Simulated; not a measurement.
## Charge state −1 of In_Ca in CaO (Fm-3m)

Wanted: the geometry of In_Ca at charge −1 in CaO (Fm-3m), and the states that it brings. We take a cell of 54 host atoms with 1 Ca taken out and 1 In put in.

Program: an electronic-structure code. Level of theory: plane-wave PAW DFT, r2SCAN; relaxation and single points of a defect supercell at fixed charge in a uniform background. Results are calculated unless marked as measured.

**1. Starting point**

The cell holds 54 atoms: 26 Ca, 27 O and 1 In. Cell: a = 10.173 Å, b = 10.173 Å, c = 10.173 Å, α = 60.0°, β = 60.0°, γ = 60.0°. It derives from CaO (space group Fm-3m). Nearest the centre at fractional (0.667, 0.667, 0.333): In51 at 0.00 Å, O28 at 2.40 Å, O44 at 2.40 Å, O32 at 2.40 Å, O34 at 2.40 Å, O46 at 2.40 Å, O50 at 2.40 Å, Ca21 at 3.39 Å. The cell carries charge −1.

Coordinates:

```xyz
54
Lattice="0.0000 7.1931 7.1931 7.1931 0.0000 7.1931 7.1931 7.1931 0.0000" Properties=species:S:1:pos:R:3 pbc="T T T"
Ca    0.0000    0.0000    0.0000
O     2.3977    2.3977    2.3977
Ca    2.3977    2.3977    0.0000
O     4.7954    4.7954    2.3977
Ca    4.7954    4.7954    0.0000
O     7.1931    7.1931    2.3977
Ca    2.3977    0.0000    2.3977
O     4.7954    2.3977    4.7954
Ca    4.7954    2.3977    2.3977
O     7.1931    4.7954    4.7954
Ca    7.1931    4.7954    2.3977
O     9.5908    7.1931    4.7954
Ca    4.7954    0.0000    4.7954
O     7.1931    2.3977    7.1931
Ca    7.1931    2.3977    4.7954
O     9.5908    4.7954    7.1931
Ca    9.5908    4.7954    4.7954
O    11.9885    7.1931    7.1931
Ca    0.0000    2.3977    2.3977
O     2.3977    4.7954    4.7954
Ca    2.3977    4.7954    2.3977
O     4.7954    7.1931    4.7954
Ca    4.7954    7.1931    2.3977
O     7.1931    9.5908    4.7954
Ca    2.3977    2.3977    4.7954
O     4.7954    4.7954    7.1931
Ca    4.7954    4.7954    4.7954
O     7.1931    7.1931    7.1931
Ca    7.1931    7.1931    4.7954
O     9.5908    9.5908    7.1931
Ca    4.7954    2.3977    7.1931
O     7.1931    4.7954    9.5908
Ca    7.1931    4.7954    7.1931
O     9.5908    7.1931    9.5908
Ca    9.5908    7.1931    7.1931
O    11.9885    9.5908    9.5908
Ca    0.0000    4.7954    4.7954
O     2.3977    7.1931    7.1931
Ca    2.3977    7.1931    4.7954
O     4.7954    9.5908    7.1931
Ca    4.7954    9.5908    4.7954
O     7.1931   11.9885    7.1931
Ca    2.3977    4.7954    7.1931
O     4.7954    7.1931    9.5908
Ca    4.7954    7.1931    7.1931
O     7.1931    9.5908    9.5908
Ca    7.1931    9.5908    7.1931
O     9.5908   11.9885    9.5908
Ca    4.7954    4.7954    9.5908
O     7.1931    7.1931   11.9885
In    7.1931    7.1931    9.5908
O     9.5908    9.5908   11.9885
Ca    9.5908    9.5908    9.5908
O    11.9885   11.9885   11.9885
```

Known beforehand: the electronic dielectric constant, 3.85, and the static one, 16.67, computed on the host (DFPT, PBEsol, on the r2SCAN cell), and a cell off the functional's own equilibrium shifts the ionic part.

The cell's shortest repeat is 10.2 Å.

**2. Relaxing the atoms, r2SCAN**

Each atom starts 0.05 Å or so off its site in a random direction: a symmetric start keeps its symmetry, and would miss off-centre moves and Jahn–Teller distortions. Forces are taken at one point at (¼, ¼, ¼). The cell holds 1 electron more than the neutral one, with a uniform background that keeps it neutral on the whole.

qm1.relax/input.yaml reads:

```yaml
crystal:
  lattice:
    - [0.0, 2.39769239, 2.39769239]
    - [2.39769239, 0.0, 2.39769239]
    - [2.39769239, 2.39769239, 0.0]
  atoms:
    - { symbol: Ca, position: [0.0, 0.0, 0.0] }
    - { symbol: O, position: [0.5, 0.5, 0.5] }
  supercell: [3, 3, 3]
  defects: [{ substitution: { at: 50, symbol: In } }]
total_charge: -1
basis:
  ecutwfc: 500
  xc_grid: 2
hamiltonian:
  xc: r2scan
  pseudopotentials: { kind: paw, paw: { folder: soft_1 } }
kpoints:
  mp_grid: { grid: [1, 1, 1], shift: [0.25, 0.25, 0.25] }
scf:
  occupations: { method: fixed }
  max_iter: 80
output:
  forces: true
  charged_corrections: { epsilon: 3.85, static_epsilon: 16.67 }
relax:
  f_tol: 0.02
  max_steps: 80
  random_displacement: { amplitude: 0.05, seed: 8028 }
checkpoint:
  write: "../qm1.relax.run"
  compress: false
  write_wavefunctions: true
  write_every: 100000
```

On the command line:

```
dft run input.yaml --threads 4 --pin off --max-ram 7536MiB --backend cpu --events-out ev --progress --plain --runs-dir out
```

Numbers of over 12 decimals in the logs are rounded to 6 here.

Log:

```text
[... repeated set-up lines and file paths are left out, and long positions are rounded to six places ...]
Engine: dft, aarch64-unknown-linux-gnu
Pseudopotentials: kind: paw
Pseudopotential: Ca, paw, valence charge 10, recommended cutoff 500 eV (meta_gga), soft_1/Ca.paw
Pseudopotential: O, paw, valence charge 6, recommended cutoff 500 eV (meta_gga), soft_1/O.paw
Pseudopotential: In, paw, valence charge 13, recommended cutoff 500 eV (meta_gga), soft_1/In.paw
Functional definition: r2SCAN
  parameter k0 = 0.174
  parameter k1 = 0.065
  parameter a1 = 4.9479
  exchange = r2scan_x(k0 = k0, k1 = k1, a1 = a1)
  correlation = r2scan_c
Crystal: 54 atoms, lattice volume = 744.345 Å³
Basis set: ecut = 500 eV, 18883 PW (Γ), exchange–correlation on 150×150×150 points (8 copies of the dense FFT grid, shifted against one another)
Bands: 272, of which v1, the nominal top of the filled ones, is band 218 counted from 1 (217 counted from 0)
Symmetry: 1 space group operations
k-points: 1
Non-local potential: Ca, projectors of the file, l = 0: 3, l = 1: 2, l = 2: 2
Non-local potential: O, projectors of the file, l = 0: 2, l = 1: 2, l = 2: 1
Non-local potential: In, projectors of the file, l = 0: 2, l = 1: 2, l = 2: 2, l = 3: 1
PAW form: soft (Blöchl's): semilocal exchange-correlation on the pseudo side does not see the compensation charge
PAW frozen core: Ca, regenerated for the run's functional (the file was generated under x = pbe(κ = 0.804, μ = 0.219515), c = pbe(β = 0.066725))
PAW frozen core: O, regenerated for the run's functional (the file was generated under x = pbe(κ = 0.804, μ = 0.219515), c = pbe(β = 0.066725))
PAW frozen core: In, regenerated for the run's functional (the file was generated under x = pbe(κ = 0.804, μ = 0.219515), c = pbe(β = 0.066725))
PAW one-centre angular grid: Ca, 302 points (default); XC on 160 Gauss nodes
PAW one-centre angular grid: O, 302 points (default); XC on 160 Gauss nodes
PAW one-centre angular grid: In, 590 points (default); XC on 160 Gauss nodes
Initial density: superposition of atomic densities (chi_scale 0.1, normalization cell, long waves kept (reshape's long-wave potential 0.13 eV rms))
Initial wavefunctions: pseudopotential atomic-orbital guess
Functional: x = r2scan, c = r2scan; τ floored in thin density (d = 2e-4 eV/Å³)
SCF iter   1: F=—  HF=-68419.687788 eV  |F-HF|=—  |Δ(HF+E_count)|=         —  Δρ=9.16e-2  dr2=6.41e1  dr2_τ=1.32e0  ethr=3.10e-3  ⟨swp⟩=9.0  Hψ=1151  notcnv=0  defer=54
preconditioner: auto → Resta (q_TF=auto, 2.496 Å⁻¹)  ε∞=3.2  [insulator: Δε(μ)=0.042 eV  Ē_g=18.047 eV  n_scr=180 (ndim 8)  ℏωp=26.7 eV  f_vac=0.000  ε∞_Penn≈3.2]
SCF iter   2: F=—  HF=-68412.930644 eV  |F-HF|=—  |Δ(HF+E_count)|=    6.76e0  Δρ=3.97e-2  dr2=1.29e1  dr2_τ=2.08e0  ethr=3.10e-3  ⟨swp⟩=4.0  Hψ=531  notcnv=0  defer=51
SCF iter   3: F=—  HF=-68412.045890 eV  |F-HF|=—  |Δ(HF+E_count)|=   8.85e-1  Δρ=1.81e-2  dr2=2.62e0  dr2_τ=1.49e-1  ethr=2.97e-3  ⟨swp⟩=2.0  Hψ=379  notcnv=0  defer=50
SCF iter   4: F=—  HF=-68413.070567 eV  |F-HF|=—  |Δ(HF+E_count)|=    1.02e0  Δρ=5.10e-3  dr2=1.79e-1  dr2_τ=1.94e-2  ethr=6.01e-4  ⟨swp⟩=4.0  Hψ=739  notcnv=0  defer=50
SCF iter   5: F=—  HF=-68413.102891 eV  |F-HF|=—  |Δ(HF+E_count)|=   3.23e-2  Δρ=2.23e-3  dr2=3.47e-2  dr2_τ=3.62e-3  ethr=4.11e-5  ⟨swp⟩=3.0  Hψ=330  notcnv=0  defer=52
SCF iter   6: F=—  HF=-68413.102382 eV  |F-HF|=—  |Δ(HF+E_count)|=   5.10e-4  Δρ=1.01e-3  dr2=5.74e-3  dr2_τ=7.59e-4  ethr=7.97e-6  ⟨swp⟩=3.0  Hψ=341  notcnv=0  defer=52
SCF iter   7: F=—  HF=-68413.103571 eV  |F-HF|=—  |Δ(HF+E_count)|=   1.19e-3  Δρ=2.15e-4  dr2=2.27e-4  dr2_τ=3.86e-5  ethr=1.32e-6  ⟨swp⟩=2.0  Hψ=387  notcnv=0  defer=52
SCF iter   8: F=—  HF=-68413.103803 eV  |F-HF|=—  |Δ(HF+E_count)|=   2.32e-4  Δρ=6.12e-5  dr2=1.91e-5  dr2_τ=2.58e-6  ethr=5.21e-8  ⟨swp⟩=2.0  Hψ=437  notcnv=0  defer=52
SCF iter   9: F=-68413.103811 eV  HF=-68413.103817 eV  |F-HF|=5.83e-6  |Δ(HF+E_count)|=   1.39e-5  Δρ=3.57e-5  dr2=7.92e-6  dr2_τ=9.15e-7  ethr=2.29e-9  ⟨swp⟩=6.0  Hψ=796  notcnv=0
SCF 1 converged in 9 iterations: F = -68413.103811 eV  dr2 = 7.92e-6
  greatest PAW one-centre occupation: 0.995 electrons in one spin orbital (limit 2), on the Ca atom at site 18 (counted from 0), in its partial waves of l = 0
relax step   1: F+E_penalty+E_count = -68413.10381102 eV  Δ(F+E_penalty+E_count) = +0.000e0 eV  max|allowed force component| = 2.048e0 eV/Å  Δτ_max = 0.0000 Å  (9 SCF iters, dr2 threshold 1.00e-5 eV, accepted)
[... the SCF cycles and remarks between the steps are left out from here to the last step ...]
relax step   2: F+E_penalty+E_count = -68414.70331712 eV  Δ(F+E_penalty+E_count) = -1.600e0 eV  max|allowed force component| = 7.793e-1 eV/Å  Δτ_max = 0.1948 Å  (7 SCF iters, dr2 threshold 1.00e-4 eV, accepted)
relax step   3: F+E_penalty+E_count = -68414.98913784 eV  Δ(F+E_penalty+E_count) = -2.858e-1 eV  max|allowed force component| = 2.189e-1 eV/Å  Δτ_max = 0.0860 Å  (6 SCF iters, dr2 threshold 3.80e-5 eV, accepted)
relax step   4: F+E_penalty+E_count = -68415.00852940 eV  Δ(F+E_penalty+E_count) = -1.939e-2 eV  max|allowed force component| = 1.152e-2 eV/Å  Δτ_max = 0.0184 Å  (6 SCF iters, dr2 threshold 3.78e-6 eV, accepted)
iter 1 solved again at ethr=1.28e-10 eV; its pass at ethr=3.10e-3 eV (dr2=5.56e-7 eV) is discarded
SCF iter   1: F=—  HF=-68415.008529 eV  |F-HF|=—  |Δ(HF+E_count)|=         —  Δρ=1.05e-5  dr2=5.56e-7  dr2_τ=7.76e-8  ethr=1.28e-10  ⟨swp⟩=1.0  Hψ=676  notcnv=0  defer=45
SCF iter   2: F=—  HF=-68415.008530 eV  |F-HF|=—  |Δ(HF+E_count)|=   7.66e-8  Δρ=5.09e-6  dr2=1.35e-7  dr2_τ=2.24e-8  ethr=1.27e-10  ⟨swp⟩=2.0  Hψ=341  notcnv=0  defer=45
SCF iter   3: F=-68415.008530 eV  HF=-68415.008530 eV  |F-HF|=2.08e-8  |Δ(HF+E_count)|=   5.31e-8  Δρ=2.78e-6  dr2=4.61e-8  dr2_τ=4.62e-9  ethr=2.29e-11  ⟨swp⟩=4.0  Hψ=616  notcnv=0
SCF 5 converged in 3 iterations: F = -68415.008530 eV  dr2 = 4.61e-8
relax step   5: F+E_penalty+E_count = -68415.00852959 eV  Δ(F+E_penalty+E_count) = -1.912e-7 eV  max|allowed force component| = 1.149e-2 eV/Å  Δτ_max = 0.0000 Å  (3 SCF iters, accepted)
NSCF: frozen V_eff on 1 k-points
the band table was solved once a step of the walk had ended and its energy, with any forces and stress, was formed, with the checks that follow a solve (1225 applications of the Hamiltonian). They found nothing against the state; [...]
iter 1 solved again at ethr=1.06e-11 eV; its pass at ethr=3.10e-3 eV (dr2=4.61e-8 eV) is discarded
SCF iter   1: F=—  HF=-68415.008530 eV  |F-HF|=—  |Δ(HF+E_count)|=         —  Δρ=2.78e-6  dr2=4.61e-8  dr2_τ=4.63e-9  ethr=1.06e-11  ⟨swp⟩=1.0  Hψ=755  notcnv=0
SCF iter   2: F=-68415.008530 eV  HF=-68415.008530 eV  |F-HF|=9.04e-9  |Δ(HF+E_count)|=   1.67e-8  Δρ=1.68e-6  dr2=1.87e-8  dr2_τ=1.55e-9  ethr=1.06e-11  ⟨swp⟩=3.0  Hψ=576  notcnv=0
SCF 6 converged in 2 iterations: F = -68415.008530 eV  dr2 = 1.87e-8
NSCF: frozen V_eff on 1 k-points
the band table was solved once a step of the walk had ended and its energy, with any forces and stress, was formed, with the checks that follow a solve (878 applications of the Hamiltonian). They found nothing against the state; [...]
SCF converged after 2 iterations
Free energy (F): -68415.008530 eV
Harris-Foulkes:  -68415.008530 eV  (|F-HF|=9.04e-9)
Internal energy: -68415.008530 eV  (E = F + TS)
E sigma→0 (E₀):  -68415.008530 eV
Fermi energy:    10.185114 eV
--- Per-component energies (eV) ---
  E_band       = -2912.502457
  E_kinetic    = 11503.532909
  E_local      = -24259.969293  (includes V_loc(G=0)·N_el)
  E_nonlocal   = 4056.377125
  E_hartree    = 8124.150062
  E_xc         = -5422.071173
  E_vxc        = -7628.593724  (∫ρ·V_xc dr)
  E_paw        = -31326.184505  (= ΣΔE_a)
  E_vpaw       = -3301.421469  (= ΣTr[D̂ρ^β])
  E_aug_tail   = 0.007186  (compensation charges beyond the density's cutoff)
  E_vtau       = 469.264727  (kinetic-family band-sum trace: ∫τ·v_τ [+ j·A + Jᵃ·Aᵃ] dr)
  E_ewald      = -31085.216675
  E_core_change = -5.634165  (= ΣΔE_core)
  E_smearing   = -0.000000  (= −TS)
  E_closure    = -0.000000  (closes the sum)
  E_deformation_potential = -19.295120  (in the stress; not in F)
  Σ components = -68415.008530   (vs F -68415.008530, Δ=0.00e0)
--- Forces (eV/Å), atoms counted from 1 ---
  atom   1  Ca     0.00430394     0.00163720    -0.00112529
  atom   2  O      0.00200868     0.00452486     0.00140780
  [... 25 atoms left out ...]
  atom  28  O      0.01136731     0.00679885    -0.00683519
  [... 3 atoms left out ...]
  atom  32  O      0.00630978     0.00158028     0.00621190
  atom  33  Ca     0.00029542     0.00718291     0.00655095
  atom  34  O      0.00185244    -0.00615193    -0.00908451
  atom  35  Ca    -0.00145197     0.00021495     0.00013428
  [... 8 atoms left out ...]
  atom  44  O     -0.00199217     0.00617191     0.00987857
  atom  45  Ca     0.00630182     0.00039912     0.00525809
  atom  46  O     -0.00564941     0.00419319    -0.00635864
  [... 3 atoms left out ...]
  atom  50  O     -0.01039033    -0.00773723    -0.00056803
  atom  51  In    -0.00048353    -0.00489567     0.00275989
  [... 3 atoms left out ...]
  max |Σ_I F_I| component: 4.09e-2 eV/Å
--- Charged-cell corrections in eV (Makov–Payne, q = -1.000 e, ε = 16.670) ---
  F (periodic)     = -68415.008530  (uncorrected; the corrections below are reported, never added to it)
  E_corr1          = +0.137647  (monopole, q²α_M/2εL)
  F Makov-Payne    = -68414.870882  (F + E_corr1; no measured alignment; for a localised charge, not one spread in a band: unchecked)
  no potential alignment in this run, which stands beside a crystal: run the host's input off dft write-host-input, and read the two finished runs by dft place-levels (neither reads a slab, a wire or a sheet, whose cell leaves a vacuum)
--- Band table (eV) ---
  k-point 0: bands = ["-31.5861", "-31.5637", "-31.5365", "-31.5363", [... 264 left out ...] "15.9364", "15.9431", "15.9739", "15.9740"]
--- Relaxed structure (5 steps of the walk, 5 accepted, 0 SCFs on fresh bases) ---
  F+E_penalty+E_count = -68415.00852959 eV   max|allowed force component| = 1.149e-2 eV/Å
  atoms:
    - { symbol: Ca, position: [0.001758, 0.002187, -0.002236] }
    - { symbol: O, position: [0.166460, 0.167002, 0.167137] }
    [... 25 atoms left out ...]
    - { symbol: O, position: [0.486666, 0.486870, 0.512971] }
    [... 3 atoms left out ...]
    - { symbol: O, position: [0.486250, 0.847283, 0.152732] }
    - { symbol: Ca, position: [0.334643, 0.667027, 0.332905] }
    - { symbol: O, position: [0.486301, 0.847114, 0.513142] }
    - { symbol: Ca, position: [0.334608, 0.666997, 0.664898] }
    [... 8 atoms left out ...]
    - { symbol: O, position: [0.846690, 0.486761, 0.152951] }
    - { symbol: Ca, position: [0.666577, 0.335000, 0.332937] }
    - { symbol: O, position: [0.846561, 0.486797, 0.513020] }
    [... 3 atoms left out ...]
    - { symbol: O, position: [0.846820, 0.847223, 0.152674] }
    - { symbol: In, position: [0.666593, 0.666675, 0.333234] }
    [... 3 atoms left out ...]
```

The job ended after 92 s (4 threads of Arm Neoverse V1, shared host; peak memory 1.9 GiB; 5.8 min of CPU time).

Step by step:

| step | energy less that of the first step (eV) | largest force component (eV/Å) |
| --- | --- | --- |
| 1 | 0.0000 | 2.0484 |
| 2 | -1.5995 | 0.7793 |
| 3 | -1.8853 | 0.2189 |
| 4 | -1.9047 | 0.0115 |
| 5 | -1.9047 | 0.0115 |

The atoms that moved most (Å, from the sites as typed, ahead of the random displacement, the mean shift of all atoms taken out):

| atom | dx | dy | dz | length |
| --- | --- | --- | --- | --- |
| O50 | 0.000 | 0.000 | 0.196 | 0.196 |
| O32 | 0.001 | -0.196 | 0.000 | 0.196 |
| O34 | 0.194 | 0.000 | -0.001 | 0.194 |
| O44 | -0.193 | 0.001 | 0.000 | 0.193 |
| O46 | -0.001 | 0.192 | -0.001 | 0.192 |
| O28 | -0.001 | 0.001 | -0.192 | 0.192 |
| Ca1 | 0.000 | 0.000 | 0.027 | 0.027 |
| Ca19 | 0.000 | -0.027 | 0.000 | 0.027 |

The largest force component ends at 0.0115 eV/Å, within the tolerance of 0.02 eV/Å. The energy fell by 1.90 eV, counted from the randomly displaced start.

Neighbours of In51 at the end:

| atom | distance (Å) |
| --- | --- |
| O28 | 2.588 |
| O46 | 2.588 |
| O44 | 2.591 |
| O34 | 2.592 |
| O50 | 2.595 |
| O32 | 2.596 |
| Ca53 | 3.374 |
| Ca47 | 3.375 |
| Ca9 | 3.375 |
| Ca35 | 3.376 |
| Ca45 | 3.376 |
| Ca15 | 3.376 |
| Ca33 | 3.377 |
| Ca49 | 3.377 |
| Ca39 | 3.377 |
| Ca13 | 3.377 |

(Continued in part 2 of 2.)

[Logs are printed without paths, hosts, clocks, repeated set-up lines and the standing remarks that a program may print on its own settings, such as how far it seeks lower states.]

[Hosts, paths, dates, database ids (printed as entryN), source tags and the programs' standing remarks are cut or masked in the printed files.]

[A defect's name tells the site on which it was built; relaxed atoms can leave that site.]

[For some hosts the program warned that the k-mesh of the response run may be too coarse for force constants and the static dielectric constant; such warnings are not shown here.]
